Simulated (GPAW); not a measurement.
Consider Cu2GeS3 (Cc).

```xyz
12
Lattice="3.2089 -5.6015 0.0000 3.2089 5.6015 0.0000 -2.1043 0.0000 6.0862" Properties=species:S:1:pos:R:3 pbc="T T T"
Ge    3.2847   -0.9795    2.3079
Ge    2.2326    0.9795    5.3510
Cu    3.2267    2.7789    2.1925
Cu   -0.0158    0.9522    2.1912
Cu    2.1745   -2.7789    5.2356
Cu   -1.0680   -0.9522    5.2343
S     2.1427    0.9216    3.0038
S     1.0906   -0.9216    6.0470
S     1.1381   -4.6556    5.9936
S     2.1903    4.6556    2.9504
S     1.1149    2.7686    6.0084
S     2.1671   -2.7686    2.9653
```

Absorber: atom 11, with 1 Ge at 2.21 Å, 2 Cu at 2.27 Å and 1 Cu at 2.28 Å (distorted tetrahedral, site symmetry 1). Method: GPAW, LDA, excited-electron core hole (neutral cell), 12-atom cell with 6.4 Å between holes, 4×4×4 k points, dipole transitions, Gaussian full width 0.9 eV up to 4 eV, rising linearly to 3.5 eV at 25 eV.

Q: What does the S K edge look like?

Main maxima up to 24 eV above the zero (height): 0.2 eV (0.93), 4.2 eV (1.98), 6.4 eV (1.40) and 15.5 eV (1.07). A K edge sees empty p states on the absorber. The total-energy difference is 2474.44 eV. One term is added: -16.82 eV, since the hole is spin-paired here and a spin-polarised one costs that much less in the free atom (computed apart). The photon energy is then 2457.62 eV. The functional leaves an error in such absolute values: in the free atom LDA prices this hole 9.1 eV below PBE (computed apart), and PBE is itself good to a few eV.

The S K spectrum (energy from the lowest empty level; intensity scaled to a mean of 1 over the first 20 eV; polarised curves are means over the symmetry-equivalent atoms):

```tsv
E (eV)	isotropic	ε ∥ x	ε ∥ y	ε ∥ z
-2.0	0.00	0.00	0.00	0.00
-1.5	0.00	0.00	0.00	0.00
-1.0	0.02	0.01	0.03	0.01
-0.5	0.26	0.18	0.46	0.14
0.0	0.87	0.59	1.56	0.47
0.5	0.70	0.50	1.22	0.37
1.0	0.35	0.32	0.51	0.23
1.5	0.54	0.58	0.56	0.48
2.0	0.81	0.94	0.81	0.68
2.5	0.86	0.95	1.02	0.59
3.0	1.07	1.04	1.48	0.70
3.5	1.55	1.32	2.06	1.26
4.0	1.95	1.79	2.06	2.02
4.5	1.89	1.94	1.60	2.12
5.0	1.57	1.72	1.33	1.67
5.5	1.36	1.45	1.23	1.42
6.0	1.37	1.45	1.23	1.44
6.5	1.40	1.49	1.24	1.46
7.0	1.27	1.30	1.13	1.38
7.5	1.12	1.10	0.98	1.30
8.0	1.07	1.05	0.93	1.23
8.5	1.05	1.07	0.95	1.13
9.0	0.99	1.02	0.95	1.01
9.5	0.90	0.93	0.88	0.89
10.0	0.77	0.80	0.77	0.76
10.5	0.66	0.67	0.66	0.66
11.0	0.61	0.60	0.61	0.61
11.5	0.62	0.59	0.63	0.62
12.0	0.67	0.63	0.72	0.65
12.5	0.75	0.72	0.83	0.71
13.0	0.85	0.83	0.94	0.79
13.5	0.94	0.94	1.00	0.87
14.0	0.99	1.01	1.01	0.96
14.5	1.03	1.04	1.00	1.04
15.0	1.06	1.06	1.01	1.10
15.5	1.07	1.06	1.01	1.13
16.0	1.06	1.06	1.00	1.12
16.5	1.03	1.03	0.96	1.09
17.0	0.98	0.99	0.91	1.05
17.5	0.93	0.94	0.86	0.99
18.0	0.88	0.89	0.82	0.93
18.5	0.84	0.85	0.80	0.87
19.0	0.80	0.81	0.78	0.81
19.5	0.76	0.76	0.76	0.76
20.0	0.73	0.73	0.74	0.71
20.5	0.70	0.70	0.73	0.68
21.0	0.69	0.68	0.72	0.65
21.5	0.68	0.67	0.72	0.64
22.0	0.68	0.67	0.74	0.63
22.5	0.69	0.67	0.76	0.63
23.0	0.70	0.68	0.78	0.64
23.5	0.70	0.68	0.79	0.64
24.0	0.71	0.68	0.79	0.65
24.5	0.71	0.68	0.79	0.67
25.0	0.72	0.69	0.79	0.68
25.5	0.73	0.70	0.79	0.70
26.0	0.75	0.73	0.80	0.73
26.5	0.79	0.76	0.82	0.77
27.0	0.83	0.81	0.85	0.82
27.5	0.88	0.87	0.89	0.89
28.0	0.94	0.93	0.93	0.96
28.5	0.99	0.99	0.96	1.03
29.0	1.04	1.04	0.98	1.08
29.5	1.06	1.08	0.99	1.12
30.0	1.07	1.10	0.98	1.14
```

The unit cell's mesh shows no gap over 0.35 eV. That is right for a metallic compound; for a small-gap or correlated insulator it would be the fault of the functional or of the assumed magnetic order, and the hole would be screened too well. The crystal has 3 inequivalent S sites and not all are shown here, while a measurement adds them all. The holes are only 6.4 Å apart, so the shape is probably not converged with cell size; no larger cell was run here. The mesh is coarse (0.29 Å⁻¹ between points), so small maxima may be mesh ripples. Lifetime broadening is put in by hand, and intensities beyond about 20 eV depend on it and on the partial waves; weight that the partial waves miss at high energy is lost. The structure is a computed Materials Project entry and may be a hypothetical form.

Wall times of the underlying runs (GPAW, LDA, Cu2GeS3, 12 atoms, k-mesh 3×3×3, cutoff 430 eV), all on 4 MPI ranks of Arm Neoverse V2, shared host:

| run | spectrum's k-mesh | empty bands | core hole | wall time |
| --- | --- | --- | --- | --- |
| SCF | – | – | – | 24 s |
| core-level spectrum | 4×4×4 | 133 | XCH | 2.9 min |

[Banner, clock and machine lines of the logs are left out without a mark of their own.]

[Logs are printed without paths, hosts, clocks, repeated set-up lines and the standing remarks that a program may print on its own settings, such as how far it seeks lower states.]

[Hosts, paths, dates, database ids (printed as entryN), source tags and the programs' standing remarks are cut or masked in the printed files.]

[Lists of maxima count a maximum above −3 eV only where it reaches 4 % of the highest in the window and stands out from its surroundings by 2 % of it (1.5 % where it reaches 55 %); shoulders and weaker maxima are passed over, and of the rest the first, up to two pre-edge ones and the few strongest are named.]
